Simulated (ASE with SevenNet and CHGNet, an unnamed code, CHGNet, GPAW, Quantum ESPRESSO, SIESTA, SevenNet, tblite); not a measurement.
## Machine-learned potentials on P3N5 (Imm2) (96 atoms): settings against a plane-wave reference

Wanted: machine-learned potentials inputs and outputs for P3N5 (Imm2) (96 atoms), checked against a plane-wave reference.

Calculated with ASE with SevenNet and CHGNet; the method is named at each step.

**1. Starting point**

The cell holds 96 atoms: 36 P and 60 N. Its edges and angles: a = 7.839 Å, b = 12.872 Å, c = 8.801 Å, α = 90.0°, β = 90.0°, γ = 90.0°. It derives from P3N5 (Imm2), repeated 3×1×2. P3N5, space group Imm2, structure from the Crystallography Open Database, 3 x 1 x 2 conventional cells; positions as listed. Then every atom was moved at random, 0.02 Å r.m.s. a Cartesian component.

The yardstick, on the same geometry:

```
method                                           : Kohn-Sham DFT, PBE, PAW, plane waves (unnamed code); cutoff 420 eV, Γ point, fermi-dirac smearing of 0.05 eV; PAW set soft_2
r.m.s. force component                           : 1.296 eV/Å
longest force                                    : 3.88 eV/Å
pressure                                         : 7.615 GPa
gap (highest filled to lowest empty level) : 2.546 eV
SCF cycles                                       : 7
time                                             : 11 s on 4 threads of Arm Neoverse V2, shared host
CPU time                                         : 42 s
```

**2. SevenNet 0 potential**

Method: machine-learned interatomic potential SevenNet 0, trained on PBE(+U) plane-wave data.

Contents of run.py:

```python
import numpy as np
from ase.io import read
import mlip  # loads the published weights by name

atoms = read("structure.xyz")
atoms.calc = mlip.calc("7net-0")
energy = atoms.get_potential_energy()
forces = atoms.get_forces()
print(f"energy {energy:.6f} eV")
print("forces (eV/A)")
for i, (a, f) in enumerate(zip(atoms, forces)):
    print(f"{i:4d} {a.symbol:2s} {f[0]:10.5f} {f[1]:10.5f} {f[2]:10.5f}")
stress = -atoms.get_stress(voigt=False) * 160.21766
print("stress (GPa, compression positive)")
for row in stress:
    print(" ".join(f"{x:10.4f}" for x in row))
```

Contents of structure.xyz:

```xyz
96
Lattice="7.83930 0.00000 0.00000 0.00000 12.87210 0.00000 0.00000 0.00000 8.80060" Properties=species:S:1:pos:R:3 pbc="T T T"
P 7.82997 4.12178 2.36455
P 0.01709 8.75831 2.37247
P 1.31481 10.55203 0.18736
P 1.28698 2.34041 0.17267
P 0.02070 0.03463 3.01517
P 1.29090 6.42305 0.78158
N 1.29646 5.07933 1.83510
N 1.30469 7.80693 1.87286
N 0.00196 11.51628 4.02073
N 7.80888 1.34810 4.02557
N 1.32516 12.87133 2.10405
N 7.81116 6.48548 4.34908
N 0.00862 2.87318 1.25215
N 0.03214 9.93456 1.24713
N 1.32241 9.34424 3.44323
N 1.28674 3.52245 3.44315
P 7.83420 4.10028 6.76150
P 7.79564 8.78173 6.76449
P 1.31246 10.54997 4.59823
P 1.30611 2.30784 4.60447
P 7.83271 12.87030 7.42832
P 1.31355 6.44969 5.24190
N 1.29662 5.04908 6.26075
N 1.31183 7.80307 6.26286
N 0.02924 11.50689 8.43907
N 0.01811 1.33484 8.47269
N 1.30242 0.00270 6.53357
N 0.03528 6.41558 8.71145
N 7.83483 2.90189 5.66926
N 7.83640 9.95039 5.64523
N 1.29733 9.31296 7.82417
N 1.31034 3.52567 7.85374
P 2.66967 4.08599 2.38927
P 2.59402 8.76539 2.39658
P 3.90523 10.54740 0.20567
P 3.86964 2.32985 0.16193
P 2.61401 0.00541 3.06974
P 3.91918 6.43142 0.83535
N 3.89888 5.10495 1.82551
N 3.91855 7.82096 1.84857
N 2.58924 11.51538 4.09281
N 2.59747 1.32428 4.03798
N 3.90483 12.86489 2.13388
N 2.67281 6.43270 4.32726
N 2.60469 2.92029 1.22795
N 2.61174 9.92954 1.24264
N 3.92396 9.32931 3.47263
N 3.92200 3.52696 3.41419
P 2.63275 4.07621 6.78746
P 2.60618 8.76899 6.80682
P 3.91432 10.50350 4.59022
P 3.92921 2.30668 4.61873
P 2.57129 12.86206 7.44768
P 3.94184 6.41764 5.24797
N 3.90930 5.08422 6.26339
N 3.95375 7.75969 6.26735
[... 36 atom lines left out ...]
N 5.22913 2.87215 5.64418
N 5.24614 9.96468 5.61408
N 6.53351 9.38428 7.85392
N 6.51940 3.54086 7.84512
```

Started as:

```bash
$ OMP_NUM_THREADS=1 python run.py > output.txt
```

The program printed:

```text
energy -709.459290 eV
forces (eV/A)
   0 P     1.08745   -2.41065    1.57990
   1 P    -0.34218    1.86570    1.89857
   2 P    -0.64037   -3.01861    1.21269
   3 P     0.23076    1.41753    1.66151
   4 P    -0.85130   -1.28853   -0.55629
   5 P     1.45031    0.21006    3.37904
   6 N     0.32901    1.57311   -0.30316
   7 N    -0.01257   -3.45464   -1.40689
   8 N     0.11188    1.20766    0.26890
   9 N     0.92494   -1.15938    0.46244
  10 N     0.16019    0.05576    0.78974
  11 N     1.36650   -0.23290    0.21483
  12 N    -0.35995   -0.95411   -1.03614
  13 N    -1.03040    2.63120   -1.88689
  14 N    -0.46698   -1.38307   -0.47239
  15 N     1.01638    1.32250   -0.83263
  16 P     0.06135   -1.54201    2.01262
  17 P     1.65584    1.15548    1.74988
  18 P    -0.37880   -2.14319    0.67011
  19 P    -0.52173    2.67405    0.37230
  20 P    -0.31190    0.00906    0.94155
  21 P     0.32654   -0.19013   -0.24652
  22 N     0.61835    2.73008   -1.06862
  23 N    -0.16548   -2.46586   -0.82150
[...]
88 N     0.14857    0.89087    0.22541
  89 N     0.17487   -1.70966   -0.79895
  90 N     1.00288   -0.12142   -0.42574
  91 N     0.27992    0.17530    0.75017
  92 N     0.06574   -1.22347   -1.19196
  93 N    -0.19882    0.74591    0.39704
  94 N    -0.01640   -2.68511   -1.87167
  95 N     0.60488    1.48208   -1.19055
stress (GPa, compression positive)
    8.0103     0.3858     1.2355
    0.3858     7.8735     0.3014
    1.2355     0.3014     4.2368
```

Banners, paths, timers and routine set-up lines are dropped from the logs unmarked, and long logs keep their key lines alone; longer cuts are marked.

Against the reference:

```
r.m.s. force component                  : 1.254 eV/Å
r.m.s. difference of force components   : 392 meV/Å
longest difference of force vectors     : 1245 meV/Å
force difference over r.m.s. force      : 30.25 %
slope of forces against the reference's : 0.9222
correlation of force components         : 0.9533
pressure                                : 6.707 GPa
pressure difference                     : -0.9081 GPa
```

Length of the force difference by element (eV/Å):

```
element  atoms  mean  most
      N     60  0.53  0.75
      P     36  0.82   1.2
```

A closer look about N8, which bears the longest force: 12 atoms, nearest first, numbered in the order of the input, with positions taken from that point.

```
atom      x      y      z  distance (Å)  bonds     Fx     Fy  Fz (eV/Å)
  N8   0.00   0.00   0.00          0.00      3  -0.01  -3.45      -1.41
  P2  -1.29   0.95   0.50          1.68      5  -0.34   1.87       1.90
 P34   1.29   0.96   0.52          1.69      5   0.53   1.64       1.58
  P6  -0.01  -1.38  -1.09          1.76      4   1.45   0.21       3.38
 N15   0.02   1.54   1.57          2.20      3  -0.47  -1.38      -0.47
 N14  -1.27   2.13  -0.63          2.56      3  -1.03   2.63      -1.89
 N46   1.31   2.12  -0.63          2.57      3   0.25   2.66      -1.61
 N40   2.61   0.01  -0.02          2.61      3   0.24  -2.49      -0.74
 N72  -2.61  -0.01  -0.01          2.61      3   0.04  -1.93      -0.94
 N60   1.32  -1.36  -1.90          2.69      2  -0.15   0.17      -1.31
 N28  -1.27  -1.39  -1.96          2.72      2  -2.76   0.24      -0.63
  N7  -0.01  -2.73  -0.04          2.73      3   0.33   1.57      -0.30
```

Atoms are counted from 1 here, from 0 in the log.

Forces lie 30 % from the reference's.

**3. CHGNet r2SCAN potential**

Method: machine-learned interatomic potential CHGNet r2SCAN, trained on r2SCAN plane-wave data.

run.py: that of step 2 with these lines changed.

```diff
@@ -5,3 +5,3 @@
 atoms = read("structure.xyz")
-atoms.calc = mlip.calc("7net-0")
+atoms.calc = mlip.calc("chgnet-r2scan")
 energy = atoms.get_potential_energy()
```

structure.xyz is that of step 2.

The program printed:

```text
CHGNet vr2scan initialized with 412,525 parameters
CHGNet will run on cpu
energy -905.739136 eV
forces (eV/A)
   0 P     1.26573   -1.92698    1.64844
   1 P    -0.56393    1.28213    2.40511
   2 P    -0.70492   -2.99619    1.04562
   3 P     0.38013    0.59979    2.08567
   4 P    -0.58067   -1.18961   -0.36252
   5 P     1.06190    0.03272    2.80317
   6 N     0.63304    0.93210   -0.24980
   7 N    -0.05669   -2.89589   -1.46703
   8 N     0.11141    0.75088    0.12876
   9 N     0.90495   -0.76960    0.15177
  10 N     0.07819    0.03372    1.16769
  11 N     1.19641   -0.17945    1.00145
  12 N    -0.47139   -0.57661   -1.16207
  13 N    -1.01191    2.54215   -2.39872
  14 N    -0.65085   -0.85102   -0.67167
  15 N     0.85086    0.87312   -1.09380
  16 P     0.07527   -0.77147    2.61138
  17 P     1.67073    0.37303    2.52911
  18 P    -0.34705   -1.92462    0.73762
  19 P    -0.13784    2.37830    0.82867
  20 P    -0.29205    0.15540    0.88988
  21 P     0.19886    0.06953    0.03081
  22 N     0.61607    2.09619   -1.14535
  23 N    -0.18015   -2.32291   -1.32160
[...]
88 N     0.10374    0.42374    0.15442
  89 N     0.09352   -1.18256   -0.75263
  90 N     0.89944   -0.07301    0.19405
  91 N     0.39808    0.10922    1.38918
  92 N     0.26647   -1.13339   -1.66288
  93 N    -0.21437    0.14437    0.20657
  94 N     0.00967   -2.54128   -2.48871
  95 N     0.65594    1.07165   -1.62575
stress (GPa, compression positive)
   -4.1203     0.3920     0.7476
    0.3920     1.4516     0.5307
    0.7476     0.5307    -3.1120
```

Compared with the plane-wave run:

```
r.m.s. force component                  : 1.223 eV/Å
r.m.s. difference of force components   : 280.2 meV/Å
longest difference of force vectors     : 1211 meV/Å
force difference over r.m.s. force      : 21.62 %
slope of forces against the reference's : 0.9222
correlation of force components         : 0.9769
pressure                                : -1.927 GPa
pressure difference                     : -9.542 GPa
```

Against the first run (30 %), the force difference from the reference is 22 %; this potential was trained at another functional than the reference's.

**4. SevenNet l3i5 potential**

Method: machine-learned interatomic potential SevenNet l3i5, trained on PBE(+U) plane-wave data.

run.py: that of step 3 with these lines changed.

```diff
@@ -5,3 +5,3 @@
 atoms = read("structure.xyz")
-atoms.calc = mlip.calc("chgnet-r2scan")
+atoms.calc = mlip.calc("7net-l3i5")
 energy = atoms.get_potential_energy()
```

structure.xyz is that of step 3.

The program printed:

```text
energy -709.339722 eV
forces (eV/A)
   0 P     1.08801   -1.87114    1.91032
   1 P    -0.36474    0.93514    2.51169
   2 P    -0.65078   -2.49935    1.53117
   3 P     0.34701    0.41418    2.27301
   4 P    -1.05425   -1.53638   -0.82618
   5 P     1.58583    0.22839    3.14248
   6 N     0.45622    1.32761   -0.42651
   7 N     0.00805   -3.10125   -1.48024
   8 N     0.14265    0.99276    0.12753
   9 N     1.14292   -0.86148    0.21989
  10 N     0.13744    0.15971    1.12130
  11 N     1.34696   -0.25802    0.52080
  12 N    -0.32905   -0.68002   -1.28567
  13 N    -0.98303    2.45486   -2.29503
  14 N    -0.46391   -1.07308   -0.83743
  15 N     0.86214    1.06501   -1.07181
  16 P    -0.00152   -0.58733    2.66896
  17 P     1.83485    0.30905    2.41322
  18 P    -0.40401   -1.41887    1.17234
  19 P    -0.50589    1.84107    1.03696
  20 P    -0.19771    0.12786    0.63630
  21 P     0.25048   -0.11845   -0.55499
  22 N     0.73649    2.36887   -1.15925
  23 N    -0.41323   -2.25000   -1.06835
[...]
88 N     0.14967    0.56346   -0.00502
  89 N     0.08910   -1.73875   -1.04233
  90 N     0.99879   -0.19096   -0.14556
  91 N     0.20595    0.19041    1.14016
  92 N     0.10314   -1.06266   -1.59769
  93 N    -0.16526    0.30831    0.20122
  94 N     0.01632   -2.57457   -2.39909
  95 N     0.69391    1.21794   -1.61668
stress (GPa, compression positive)
    5.8096     0.4789     1.0968
    0.4789     7.8579     0.4436
    1.0968     0.4436     2.3354
```

Numbers from this run, and their distance from the reference:

* r.m.s. force component: 1.244 eV/Å
* r.m.s. difference of force components: 136.1 meV/Å
* longest difference of force vectors: 453.9 meV/Å
* force difference over r.m.s. force: 10.5 %
* slope of forces against the reference's: 0.9555
* correlation of force components: 0.9951
* pressure: 5.334 GPa
* pressure difference: -2.281 GPa

Against the first run (30 %), the force difference from the reference is 11 %.

**5. The ladder**

Differences are against the plane-wave reference, forces as r.m.s. over components; share is that over the reference's r.m.s. force, slope the least-squares factor from reference forces to these. Total energies of different programs have different zeros and aren't compared.

| run | Δ force, r.m.s. (meV/Å) | share (%) | slope | Δ pressure (GPa) | cores | CPU time | memory (GiB) |
| --- | --- | --- | --- | --- | --- | --- | --- |
| reference | - | - | - | - | 4 | 42 s | 1.1 |
| SevenNet 0 potential | 392 | 30.3 | 0.922 | -0.908 | 1 | - | - |
| CHGNet r2SCAN potential | 280 | 21.6 | 0.922 | -9.54 | 1 | - | - |
| SevenNet l3i5 potential | 136 | 10.5 | 0.956 | -2.28 | 1 | - | - |

CPU time is summed over cores on a shared host, where runs went side by side, so it is rough. Memory under MPI is the largest rank's times the ranks.

**6. What came out**

- nearest in forces: SevenNet l3i5 potential, 11 %

Machine-learned potentials differ by 11 % (SevenNet l3i5 potential) to 30 % (SevenNet 0 potential); they were trained on other programs' data, some at another functional. Machine-learned potentials mimic data converged in k, so the reference's own k-point error enters their differences. The reference's stress is far from hydrostatic: its diagonal is 13.4, 7.5, 2.0 GPa, compression counted positive. The reference's pressure of 7.6 GPa belongs to a cell and atoms that aren't relaxed at this level. The electronic-structure runs sample only Γ, in a cell whose shortest periodic width is 8 Å.

[Also dropped from logs without a mark: logging warnings of Python, and SIESTA's first energy breakdown and zero terms.]

[Logs are printed without paths, hosts, clocks, repeated set-up lines and the standing remarks that a program may print on its own settings, such as how far it seeks lower states.]

[Hosts, paths, dates, database ids (printed as entryN), source tags and the programs' standing remarks are cut or masked in the printed files.]

[This study's Quantum ESPRESSO runs used version 7.5.]
